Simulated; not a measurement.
# AlN (F-43m): Cd_Al, q = 0, part 2 of 2

How does the lattice of AlN (F-43m) respond to Cd_Al at charge 0, and which states lie at the filling edge? The model is a cell of 54 host atoms with 1 Al taken out and 1 Cd put in.

Plane-wave PAW DFT, r2SCAN; relaxation and single points of a defect supercell.

So far: The structure; Relaxation, r2SCAN.

## (3) Single point on the relaxed structure

Level of this step: plane-wave PAW DFT, r2SCAN; single point of a neutral defect supercell on the structure relaxed with r2SCAN; PAW set soft_1.

The relaxed structure is kept and the sampling changed to a 2×2×2 shifted mesh. This run also reports how far each state near the gap is spread, and the spin density at the nuclei.

The sampling is now a 2×2×2 shifted mesh.

Input file q0_M1.point/input.yaml:

```yaml
crystal:
  checkpoint: "../q0_M1.relax.run"
  host: checkpoint
basis:
  ecutwfc: 500
  xc_grid: 2
hamiltonian:
  xc: r2scan
  pseudopotentials: { kind: paw, paw: { folder: soft_1 } }
kpoints:
  mp_grid: { grid: [2, 2, 2], shift: [0.5, 0.5, 0.5] }
magnetization:
  spin_polarized: true
  initial_magnetization: 1
  spin_locking: { lock_magnetization: hard }
scf:
  occupations: { method: fermi_dirac, width: 0.01 }
  max_iter: 100
output:
  forces: true
  eigenvalues: true
  charged_corrections:
    epsilon: 4.64
    static_epsilon: 8.51
    defect_position: [0.333333, 0.666667, 0.666667]
  eigenstates: { localisation: true }
  populations: true
  efg: {}
  band_densities: [{ bands: [v1, v1] }, { bands: [c1, c1] }]
  write_density: true
  write_potential: true
  volumetric_format: npy
  elf: true
checkpoint:
  read: "../q0_M1.relax.run"
  write: "../q0_M1.point.run"
  compress: false
  write_wavefunctions: false
  write_every: 100000
```

Run with:

```sh
$ dft run input.yaml --threads 4 --pin off --max-ram 7536MiB --backend cpu --events-out ev --progress --plain --runs-dir out
```

Numbers of over 12 decimals in the logs are rounded to 6 here.

Log:

```text
[...]
crystal.checkpoint: the structure is that of <dir>, a `relax` run, at its step 8: its result, under r2scan at a charge of 0 e; 54 atoms read, 0 with a starting moment; crystal.structure_sha256 for this input is
Cd: output.efg is read without spin–orbit coupling, which moves field gradients at and beside such atoms by some per cent and up to a factor of two; PAW files take it under magnetization.noncollinear and magnetization.spin_orbit
[...]
Crystal: 54 atoms, lattice volume = 563.102 Å³
Basis set: ecut = 500 eV, 14331 PW (Γ), exchange–correlation on 144×144×144 points (8 copies of the dense FFT grid, shifted against one another)
Bands: 171, of which v1, the nominal top of the filled ones, is band 117 counted from 1 (116 counted from 0)
Symmetry: 1 space group operations
[...]
k-points: 4 of 8 (time reversal used)
[...]
Stability of the state it starts from, as read at its close in the collinear treatment: not read, because the mixer in use, unlike msr1, does not test its closes by its own steps (another_mixer); its run was given moments
Starting moments: Σ|m| = 1 μB on 54 of 54 sites; this step starts from the density that it was given
[...]
SCF iter  12: F=-32789.205619 eV  HF=-32789.205619 eV  |F-HF|=5.46e-9  |Δ(HF+E_count)|=   1.67e-8  Δρ=1.08e-6 (↑1.08e-6 ↓1.03e-6)  dr2=1.38e-8  dr2_τ=2.33e-10  dr2_m=2.13e-10  M=1.000 μB ∫|m|=1.140 μB  ethr=2.59e-11  ⟨swp⟩=6.4  Hψ=5924  notcnv=0
SCF 1 converged in 12 iterations: F = -32789.205619 eV  dr2 = 1.38e-8
[...]
this state was not tested for a lower state beside it, because the mixer in use, unlike msr1, does not test its closes by its own steps (another_mixer; see scf.mixing.algorithm and scf.lower_state_search)
SCF converged after 12 iterations
Magnetization: 1.0000 μB (117.0000 up, 116.0000 down)
Absolute magnetization: 1.1446 μB (∫|ρ↑−ρ↓|, with the PAW one-centre terms)
[...]
Per-site moments (μB) at R_I (Å): [(-3.732478540000522e-6, 0.779402), (4.2013088733863016e-5, 0.779866), (-6.021205828861613e-6, 0.779491), [... 51 left out ...]
Free energy (F): -32789.205619 eV
[...]
Internal energy: -32789.205188 eV  (E = F + TS)
E sigma→0 (E₀):  -32789.205404 eV
Entropy (-TS):   -0.000431 eV (-0.008 meV/atom)
Fermi energy:    7.711576 (↑ 9.482558, ↓ 7.711576) eV
[...]
--- Forces (eV/Å), atoms counted from 1 ---
  atom   1  Al     0.06639601     0.02338093     0.07121074
  atom   2  N     -0.04580970    -0.03671254    -0.07099214
  [... 2 atoms left out ...]
  atom   5  Al     0.12607801    -0.06690690     0.03348541
  [... 12 atoms left out ...]
  atom  18  N      0.05401003    -0.17530910     0.08283405
  [... 2 atoms left out ...]
  atom  21  Al     0.01879670    -0.06389283     0.12575618
  [... 1 atom left out ...]
  atom  23  Al     0.08010763     0.01098205     0.08223439
  [... 6 atoms left out ...]
  atom  30  N      0.18583731    -0.11130073     0.18025813
  atom  31  Al    -0.00425383     0.10014528    -0.03525743
  [... 2 atoms left out ...]
  atom  34  N      0.09010531    -0.17485819     0.05287689
  atom  35  Cd    -0.17031099     0.29188276    -0.16493528
  atom  36  N     -0.10390072    -0.12183402    -0.10416149
  [... 16 atoms left out ...]
  atom  53  Al    -0.03554115     0.09821267    -0.00402475
  [... 1 atom left out ...]
  max |Σ_I F_I| component: 6.31e-3 eV/Å
--- PAW observables at the nuclei: V_zz in 10²¹ V/m², potentials from the cell's mean, atoms counted from 1 ---
  [... 8 lines on atoms farther from the defect left out ...]
  atom   5  Al V_zz =    -0.889077   η = 0.3436   by run symmetry: allowed
            electrostatic potential = -1231.315158 V   contact ρ = 10108.339487 e/Å³   contact ρ_s (e/Å³): all electrons -0.068468, valence -0.069385
  [... 24 lines on atoms farther from the defect left out ...]
  atom  18  N  V_zz =    +3.353624   η = 0.1604   by run symmetry: allowed
[...]
atom  21  Al V_zz =    -0.888263   η = 0.3736   by run symmetry: allowed
[...]
atom  23  Al V_zz =    -1.008325   η = 0.3158   by run symmetry: allowed
[...]
atom  30  N  V_zz =    +6.144322   η = 0.0913   by run symmetry: allowed
[...]
atom  31  Al V_zz =    -0.998011   η = 0.6128   by run symmetry: allowed
[...]
atom  34  N  V_zz =    +3.367754   η = 0.1610   by run symmetry: allowed
[...]
atom  35  Cd V_zz =   +11.878264   η = 0.6948   by run symmetry: allowed
[...]
atom  36  N  V_zz =    +1.094588   η = 0.1393   by run symmetry: allowed
[...]
atom  53  Al V_zz =    -0.997352   η = 0.6146   by run symmetry: allowed
[...]
--- Band table (eV; the first three rows and the last of 8) ---
[...]
[... further k-points left out ...]
--- Löwdin populations: 54 sites ---
  site symbol       q [e]    m [muB]
     0     Al      1.8890    -0.0001
     1      N      6.0454     0.0001
  [... 2 atoms left out ...]
     4     Al      1.9191    -0.0084
  [... 12 atoms left out ...]
    17      N      6.0771     0.1832
  [... 2 atoms left out ...]
    20     Al      1.9192    -0.0084
  [... 1 atom left out ...]
    22     Al      1.9178    -0.0010
  [... 6 atoms left out ...]
    29      N      5.9764     0.3974
    30     Al      1.9118    -0.0013
  [... 2 atoms left out ...]
    33      N      6.0765     0.1843
    34     Cd     18.4321     0.0232
    35      N      6.1349     0.0320
  [... 16 atoms left out ...]
    52     Al      1.9118    -0.0013
  [... 1 atom left out ...]
  spilling = 0.007955 (of n_electrons = 233.000000)
--- Band densities, each state counted as filled ---
  window                                       electrons  max residual (eV)  cut levels
  bands: [v1, v1]                    1.000000 + 1.000000             2.0e-4           0
  bands: [c1, c1]                    1.000000 + 1.000000             1.6e-4           0
```

Run time: 2.2 min. Hardware: 4 threads of Arm Neoverse V1, shared host; peak memory 3.1 GiB; 8.4 min of CPU time.

Reading the cycles: dr2 is the Hartree energy of the density residual (eV), the measure of convergence; HF is the Harris–Foulkes estimate of the energy, which meets the free energy F at convergence.

Under r2SCAN at a 2×2×2 shifted mesh the largest force component on this structure is 0.32 eV/Å, so it isn't at rest in these settings.

From eigenstates.tsv, first k-point; energies on the run's zero. The participation number counts the atoms that a state is spread over, of 54; bands count from 0.

```tsv
spin	band	energy (eV)	occupation	participation	largest share on	share
down	109	6.683	1.00	27.1	N50	0.08
down	110	6.748	1.00	28.0	N36	0.08
down	111	6.749	1.00	27.8	N36	0.08
down	112	6.898	1.00	27.4	N38	0.06
down	113	6.903	1.00	27.2	N38	0.05
down	114	7.423	1.00	5.5	N36	0.38
down	115	7.753	0.02	6.4	N18	0.26
down	116	7.977	0.00	5.3	N30	0.39
down	117	12.097	0.00	47.4	Cd35	0.05
down	118	12.265	0.00	48.6	Al27	0.03
down	119	12.281	0.00	48.1	Al9	0.03
up	111	6.714	1.00	28.5	N36	0.08
up	112	6.863	1.00	26.3	N38	0.06
up	113	6.874	1.00	26.7	N38	0.06
up	114	7.217	1.00	8.5	N30	0.27
up	115	7.337	1.00	7.5	N36	0.29
up	116	7.389	1.00	7.5	N34	0.23
up	117	12.051	0.00	42.6	Cd35	0.07
up	118	12.245	0.00	49.1	N10	0.03
up	119	12.277	0.00	48.1	Al9	0.03
up	120	12.292	0.00	48.2	Al15	0.04
up	121	13.014	0.00	47.8	Al29	0.03
```

Valence electrons by atom (Löwdin), nearest atoms first, with the excess over far atoms of the same element, which can also hold differences between inequivalent host sites (the log counts sites from 0):

```tsv
atom	distance from the centre (Å)	electrons	excess
Cd35	0.03	18.432	-
N18	2.13	6.077	0.030
N34	2.13	6.076	0.029
N36	2.14	6.135	0.088
N30	2.17	5.976	-0.071
Al5	3.11	1.919	0.034
Al21	3.11	1.919	0.034
Al23	3.11	1.918	0.032
```

The largest moments in the atoms' spheres: N30 0.27, N34 0.13, N18 0.12, N20 0.06, N42 0.06, Cd35 0.05 μB.

Contact couplings A = (2/3) μ0 ge μB gN μN ρs / (2S h), for each element's most abundant magnetic isotope:

```tsv
atom	isotope	distance from the centre (Å)	contact spin density (e/Å³)	A (MHz)
Cd35	111Cd	0.03	-2.77	390.2
Al25	27Al	3.13	-0.116	-20.0
Al47	27Al	3.13	-0.116	-20.0
N30	14N	2.17	0.352	16.9
Al29	27Al	3.15	-0.0873	-15.1
Al21	27Al	3.11	-0.0688	-11.9
Al5	27Al	3.11	-0.0685	-11.8
Al51	27Al	3.13	-0.0518	-8.9
Al13	27Al	3.12	-0.0515	-8.9
Al33	27Al	3.13	-0.0422	-7.3
```

Spin density in the ac plane at fractional y = 0.667, through the centre, with atoms of Al and Cd within 0.45 Å of it.

Values in units of 1e-2 e/Å³, 13 rows by 16 columns, each cell a mean:
```
 0.0  0.0  0.0  0.0  0.0  0.0  0.0  0.0  0.0  0.0  0.0  0.0  0.0  0.0 -0.1 -0.1
 0.2  0.3  0.2  0.0  0.0  0.0  0.3  0.2  0.0  0.0  0.0  0.0  0.0  0.0  0.0  0.1
 0.2  2.3  2.2  0.4  0.7  0.3  0.3  0.9  0.3  0.0  0.0  0.1  0.1  0.2  0.0  0.0
-0.1  0.9  2.1  0.2  2.4  2.8  0.4  0.3  0.3  0.1  0.0  0.0  0.0  0.2  0.1  0.0
 0.0  0.0  0.2 -0.2  1.0  4.7  2.9  0.6  0.0  0.0  0.0  0.0  0.0  0.0  0.0  0.0
 0.0  0.0  0.0 -0.2 -0.4  0.2  0.6  0.4  0.1  0.0  0.0  0.0  0.0  0.0  0.0  0.0
 0.0  0.0  0.0  0.0  0.0  0.4  2.1  2.0  0.4  0.0  0.0  0.0  0.0  0.0  0.0  0.0
 0.0  0.0  0.0  0.0  0.0  0.1  1.1  2.3  0.6  0.0  0.0  0.0  0.0  0.0  0.0  0.0
 0.0  0.0  0.0  0.0  0.0  0.0 -0.1  0.1  0.2  0.0  0.0  0.0  0.0  0.0  0.0  0.0
 0.0  0.0  0.0  0.0  0.0  0.0  0.0  0.0  0.0  0.0  0.0  0.1  0.0  0.0  0.0  0.0
 0.0  0.0  0.0  0.0  0.0  0.0  0.2  0.1  0.0  0.0  0.1  0.4  0.2  0.0  0.0  0.0
 0.0  0.0  0.0  0.0  0.0  0.0  0.1  0.2  0.0  0.0  0.0  0.1  0.2  0.3  0.1  0.0
 0.0  0.0  0.0  0.0  0.0  0.0  0.0  0.1  0.0  0.0  0.0  0.0  0.1  0.4  0.2  0.0
```
Columns run along a (9.3 Å), rows up along c (9.3 Å). Atoms in or near the plane, at fractional coordinates: Al at (0.00, 0.00), Al at (0.00, 0.33), Al at (0.00, 0.67), Al at (0.33, 0.00), Al at (0.33, 0.33), Cd at (0.33, 0.67), Al at (0.67, 0.00), Al at (0.67, 0.33), Al at (0.67, 0.67).

ELF of down spins in the ac plane at fractional y = 0.667, through the centre, with atoms of Al and Cd within 0.45 Å of it. It is the smooth field of the valence electrons, not physical close to the nuclei.

Ten even steps from '_' (0.02) to '@' (0.88), each cell a mean:
```
____..--====--________..--====::________::====--..__
----::............::----::........::::::::........--
%%%%##++..____..==##%%%%**--..__--**%%%%##--..__::**
%%@@@@##==......--**%%@@%%##--..--##%%@@@@##==..::**
%%@@%%%%++..::::::--##%%%%%%##::::**%%@@%%%%##--..++
##@@%%%%++..::----::--##%%@@%%==__==%%@@%%@@@@**..::
::##%%##++::--++##++::--**%%%%==____==%%@@@@@@##..__
__..++**==::--**@@@@==::--++**--______==##%%%%##..__
____..::::..::==##@@**--::::--::________::======..__
::--::::......::--====--::........::::::::..........
##%%%%**--..__..::::::::....____--**%%%%##==..__..==
%%@@@@%%**--....::--------::....--##%%@@@@##==....==
%%@@@@%%%%##--..--**######**==..::**%%@@%%%%##==..==
**@@@@%%@@%%++..::**%%%%%%%%##--..==%%@@%%@@@@##::..
..**@@@@@@@@**____--%%@@@@@@@@==____++%%@@@@@@%%::__
__..++##%%%%++______--%%%%%%%%++______==##%%%%##::__
____..--====--________--++****--________::======..__
::::::............::::::..::::......::::::..........
##%%%%**--____::++%%%%##==..____::**%%%%##==..__..==
%%@@@@%%##--..::**%%@@@@%%++::__--**%%@@@@##==....==
%%%%%%@@%%##::::++%%@@%%%%%%++..::**%%@@%%@@##==..==
**@@@@%%@@@@++..::##@@%%%%@@%%--__==%%@@%%@@@@##....
..**@@@@@@@@**____::%%@@@@@@%%==____++%%@@@@@@##..__
__..**##%%%%++______::**##%%##==__..__==######**..__
```
Columns run along a (9.3 Å), rows up along c (9.3 Å). Atoms in or near the plane, at fractional coordinates: Al at (0.00, 0.00), Al at (0.00, 0.33), Al at (0.00, 0.67), Al at (0.33, 0.00), Al at (0.33, 0.33), Cd at (0.33, 0.67), Al at (0.67, 0.00), Al at (0.67, 0.33), Al at (0.67, 0.67).

ELF in the ac plane at fractional y = 0.667, through the centre, with atoms of Al and Cd within 0.45 Å of it. It is the smooth field of the valence electrons, not physical close to the nuclei.

Ten even steps from '0' (0.02) to '9' (0.88), each cell a mean:
```
00134430000134420000244310
33211111123321111222211113
88751001478863103688731026
89974111368987313789974126
89885122237888722689887315
79885123323789840489899612
27885135752368840048999710
01564136994235630004788710
00122124796322320000244410
23221112344321111232211111
78863001222211003688741014
89987311233332113789974114
89988731367776412689887414
69989851268888731489899721
16999960038999940058999820
01578850003788850004788720
00134430000356630000244410
22211111122112211122211111
78863002588741002688741014
89987312689985203689974114
89898722589898512689887414
69989951279889830489899711
16999960028999840058999710
01678850002678740104787610
```
Columns run along a (9.3 Å), rows up along c (9.3 Å). Atoms in or near the plane, at fractional coordinates: Al at (0.00, 0.00), Al at (0.00, 0.33), Al at (0.00, 0.67), Al at (0.33, 0.00), Al at (0.33, 0.33), Cd at (0.33, 0.67), Al at (0.67, 0.00), Al at (0.67, 0.33), Al at (0.67, 0.67).

From the caveats of place-levels on the r2SCAN run of this state at a 2×2×2 shifted mesh, each cut to its opening words:

- charge 0 (1 μB): its alignment with the host at atomic sites is doubtful: the mean over the far sites moves by +0.1082 eV from their farther parts to their nearer, more than [...]
- charge 0 (1 μB): flagged: stability check not made

## (4) What came out

```
charge                                                                 : 0
total moment                                                           : 1.00 μB, locked in the input
energy gained in the first finished relaxation of this state as set up : 3.84 eV, from the randomly displaced start
largest displacement from the ideal sites                              : 0.28 Å
neighbours of Cd35                                                     : N 2.12, N 2.13, N 2.13, N 2.20, Al 3.08, Al 3.09, Al 3.09, Al 3.11, Al 3.11, Al 3.12, Al 3.12, Al 3.13, Al 3.13 Å
move of Cd35 off its site                                              : 0.02 Å
states at the filling edge                                             : highest filled above lowest empty
largest moment in an atom's sphere                                     : 0.27 μB on N30
```

**Reading.** At charge 0 the cell relaxes by 3.84 eV from its start (a figure that depends in part on that start) in its first finished relaxation; after the last one (r2SCAN) atoms stand up to 0.28 Å from the ideal sites. place-levels (r2SCAN) holds charge 0 at 1 μB, and puts (+1/0) at 0.30 eV and (0/−1) at 0.98 eV above the valence top, with a gap of 3.92 eV. The energy fell by 3.844 eV from the randomly displaced start; against the sites as typed, N30 ends farthest off, by 0.28 Å, once the mean shift is taken out. Under r2SCAN at a 2×2×2 shifted mesh, the highest filled level lies above the lowest empty one, over k-points or spin channels, under a smearing of 0.01 eV. Limits: r2SCAN makes the gap too small and tends to spread out bound carriers; spin–orbit coupling, which can matter with heavy atoms, is left out; force components of up to 0.32 eV/Å remain in a run at the final settings.

[Logs are printed without paths, hosts, clocks, repeated set-up lines and the standing remarks that a program may print on its own settings, such as how far it seeks lower states.]

[Hosts, paths, dates, database ids (printed as entryN), source tags and the programs' standing remarks are cut or masked in the printed files.]

[A defect's name tells the site on which it was built; relaxed atoms can leave that site.]

[For some hosts the program warned that the k-mesh of the response run may be too coarse for force constants and the static dielectric constant; such warnings are not shown here.]
